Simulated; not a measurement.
# Sensitivity of the G0W0 gap of Si3N4 (I-43d)

Aim: change settings of a G0W0 run on Si3N4 (I-43d) and see what moves.

Method: G0W0 on LDA, plane waves, PAW; PAW set soft_1.

This is a report of a sequence of runs, with most program output left out.

### 1. Starting point

It takes space group I-43d (No. 220, cubic). The conventional cell has a = 6.475 Å, b = 6.475 Å, c = 6.475 Å, α = 90.00°, β = 90.00°, γ = 90.00°. Nearest to Si lie 4 N at 1.75 Å. Nearest to N lie 3 Si at 1.75 Å. Farther neighbours and most contacts between anions are not listed.

As a file:

```
Si N
1.0
    -3.23735    3.23735    3.23735
     3.23735   -3.23735    3.23735
     3.23735    3.23735   -3.23735
Si N
6 8
Direct
  0.25000 0.12500 0.87500
  0.87500 0.25000 0.12500
  0.75000 0.37500 0.62500
  0.62500 0.75000 0.37500
  0.12500 0.87500 0.25000
  0.37500 0.62500 0.75000
  0.56280 0.56280 0.56280
  0.43720 0.50000 0.00000
  0.50000 0.00000 0.93720
  0.00000 0.43720 0.50000
  0.93720 0.50000 0.00000
  0.06280 0.06280 0.06280
  0.00000 0.93720 0.50000
  0.50000 0.00000 0.43720
```

The cell and positions come from the Crystallography Open Database and are kept as given unless a step says otherwise. This is not the form that Si3N4 usually takes at ambient conditions.

### 2. The base run: 4×4×4 mesh, 308 empty bands, screening to 100 eV, PAW set soft_1 files

G0W0 replaces the xc potential by the self-energy, built once from these orbitals. Only a window of levels is corrected, while the sums run over the empty bands that the input names. This step takes PAW set soft_1 files.

File input.yaml:

```yaml
crystal:
  lattice:
    - [-3.23735, 3.23735, 3.23735]
    - [3.23735, -3.23735, 3.23735]
    - [3.23735, 3.23735, -3.23735]
  atoms:
    - { symbol: Si, position: [0.25, 0.125, 0.875] }
    - { symbol: Si, position: [0.875, 0.25, 0.125] }
    - { symbol: Si, position: [0.75, 0.375, 0.625] }
    - { symbol: Si, position: [0.625, 0.75, 0.375] }
    - { symbol: Si, position: [0.125, 0.875, 0.25] }
    - { symbol: Si, position: [0.375, 0.625, 0.75] }
    - { symbol: "N", position: [0.5628, 0.5628, 0.5628] }
    - { symbol: "N", position: [0.4372, 0.5, 0.0] }
    - { symbol: "N", position: [0.5, 0.0, 0.9372] }
    - { symbol: "N", position: [0.0, 0.4372, 0.5] }
    - { symbol: "N", position: [0.9372, 0.5, 0.0] }
    - { symbol: "N", position: [0.0628, 0.0628, 0.0628] }
    - { symbol: "N", position: [0.0, 0.9372, 0.5] }
    - { symbol: "N", position: [0.5, 0.0, 0.4372] }
kpoints:
  mp_grid: { grid: [4, 4, 4] }
hamiltonian:
  xc: lda
  pseudopotentials: { kind: paw, paw: { folder: soft_1 }, xc_functional: pbe }
scf:
  occupations: { method: fixed }
gw:
  n_empty_bands: 308
  ecut_chi: 100
  qp_bands: [v4, c4]
  qp_kpoints: band_edges
  screening: { model: contour_deformation }
```

On the command line:

```console
dft run input.yaml --threads 3 --pin off --max-ram 92160MiB --backend cuda --events-out ev --progress --plain --runs-dir out --devices 1 --max-vram 13GiB
```

Run time: 14 s. Hardware: 1 × NVIDIA H100 80GB HBM3 (shared by 6 runs) with 3 threads of AMD EPYC 7R13 (Zen 3), shared host; peak memory 1.4 GiB.

Numbers from this step:

```
bands summed                                 : 340
RPA ε∞ on this mesh (eigenvalues)            : 4.562, 4.562, 4.562
plane waves in the screening matrix          : 321
q-points in the mesh                         : 64
G0W0 gap on the mesh                         : 5.423 eV
k of the valence top                         : 0, 0, -0.5
k of the conduction bottom                   : 0.25, 0.25, -0.25
starting gap on the mesh                     : 3.944 eV
Z at the valence top                         : 0.7886
Z at the conduction bottom                   : 0.8338
least direct G0W0 gap on the computed points : 5.681 eV
```

The gap on the mesh goes from 3.94 eV to 5.42 eV, a correction of +1.48 eV. Between the two edge states, bare exchange in place of the xc potential would open the gap by 9.22 eV, and correlation takes back 7.74 eV.

### 3. Variant: potentials

Other atomic data (norm-conserving) test the pseudisation: the cutoff goes from 420 to 1142.88 eV, with the same valence electrons.

This step: G0W0 on LDA, plane waves, norm-conserving pseudopotentials.

input.yaml: that of step 2 with these lines changed.

```diff
@@ -24,3 +24,3 @@
   xc: lda
-  pseudopotentials: { kind: paw, paw: { folder: soft_1 }, xc_functional: pbe }
+  pseudopotentials: { kind: nc }
 scf:
```

Run time: 34 s. Hardware: 1 × NVIDIA H100 80GB HBM3 (shared by 6 runs) with 3 threads; peak memory 2 GiB.

The G0W0 gap on the mesh is 5.457 eV.

Against the base:

```csv
setting,base,variant
files,PAW set soft_1,norm-conserving
```

```csv
quantity,variant,base
starting gap on the mesh,3.972,3.944
G0W0 gap on the mesh,5.457,5.423
least direct G0W0 gap on the computed points,5.713,5.681
Z at the valence top,0.789,0.789
Z at the conduction bottom,0.834,0.834
```

### 4. Variant: potentials

This step: G0W0 on LDA, plane waves, PAW.

input.yaml: that of step 3 with these lines changed.

```diff
@@ -24,3 +24,3 @@
   xc: lda
-  pseudopotentials: { kind: nc }
+  pseudopotentials: { kind: paw, source: dft }
 scf:
```

Run time: 23 s. Hardware: 1 × NVIDIA H100 80GB HBM3 (shared by 6 runs) with 3 threads; peak memory 1.8 GiB.

The G0W0 gap on the mesh is 5.428 eV.

Against the base:

```csv
setting,base,variant
files,PAW set soft_1,hard PAW
```

```csv
quantity,variant,base
starting gap on the mesh,3.942,3.944
G0W0 gap on the mesh,5.428,5.423
least direct G0W0 gap on the computed points,5.693,5.681
Z at the valence top,0.789,0.789
Z at the conduction bottom,0.834,0.834
```

### 5. Variant: frequency model

A plasmon pole stands in for the full frequency dependence of the screening; this run shows what that costs in accuracy.

This step: G0W0 on LDA, plane waves, PAW; PAW set soft_1.

input.yaml: that of step 4 with these lines changed.

```diff
@@ -24,3 +24,3 @@
   xc: lda
-  pseudopotentials: { kind: paw, source: dft }
+  pseudopotentials: { kind: paw, paw: { folder: soft_1 }, xc_functional: pbe }
 scf:
@@ -32,2 +32,2 @@
   qp_kpoints: band_edges
-  screening: { model: contour_deformation }
+  screening: { model: godby_needs }
```

The job ended after 40 s (1 × NVIDIA H100 80GB HBM3 (shared by 6 runs) with 3 threads; peak memory 1.9 GiB; 86 s of CPU time).

The G0W0 gap on the mesh is 5.396 eV.

Against the base:

```csv
setting,base,variant
frequency model,contour deformation,plasmon pole
```

```csv
quantity,variant,base
starting gap on the mesh,3.944,3.944
G0W0 gap on the mesh,5.396,5.423
least direct G0W0 gap on the computed points,5.657,5.681
Z at the valence top,0.797,0.789
Z at the conduction bottom,0.839,0.834
```

### 6. Summary of results

| Item | Value |
| --- | --- |
| base | 5.42 eV, 14 s |
| potentials | 5.46 eV, 34 s |
| potentials | 5.43 eV, 23 s |
| frequency model | 5.40 eV, 40 s |

In words: Potentials: the gap moves by +0.03 eV and the time by a factor of 2.5 (the plane-wave cutoff goes from 420 to 1142.88 eV). Potentials: the gap moves by +0.005 eV (the plane-wave cutoff goes from 420 to 870 eV). Frequency model: the gap moves by −0.03 eV and the time by a factor of 2.9. All runs here use a coarse mesh and modest cutoffs; they test settings and are not final values.

[Paths, hosts, dates, memory and timing lines, banners, echoed tables and standing remarks are left out of the program output.]

[Logs are printed without paths, hosts, clocks, repeated set-up lines and the standing remarks that a program may print on its own settings, such as how far it seeks lower states.]

[Runs of the session that timed out or met a known fault of the program may be left out.]

[Cells called generated may have been cut or substituted from an entry of the Crystallography Open Database or the Materials Project.]

[Hosts, paths, dates, database ids (printed as entryN), source tags and the programs' standing remarks are cut or masked in the printed files.]
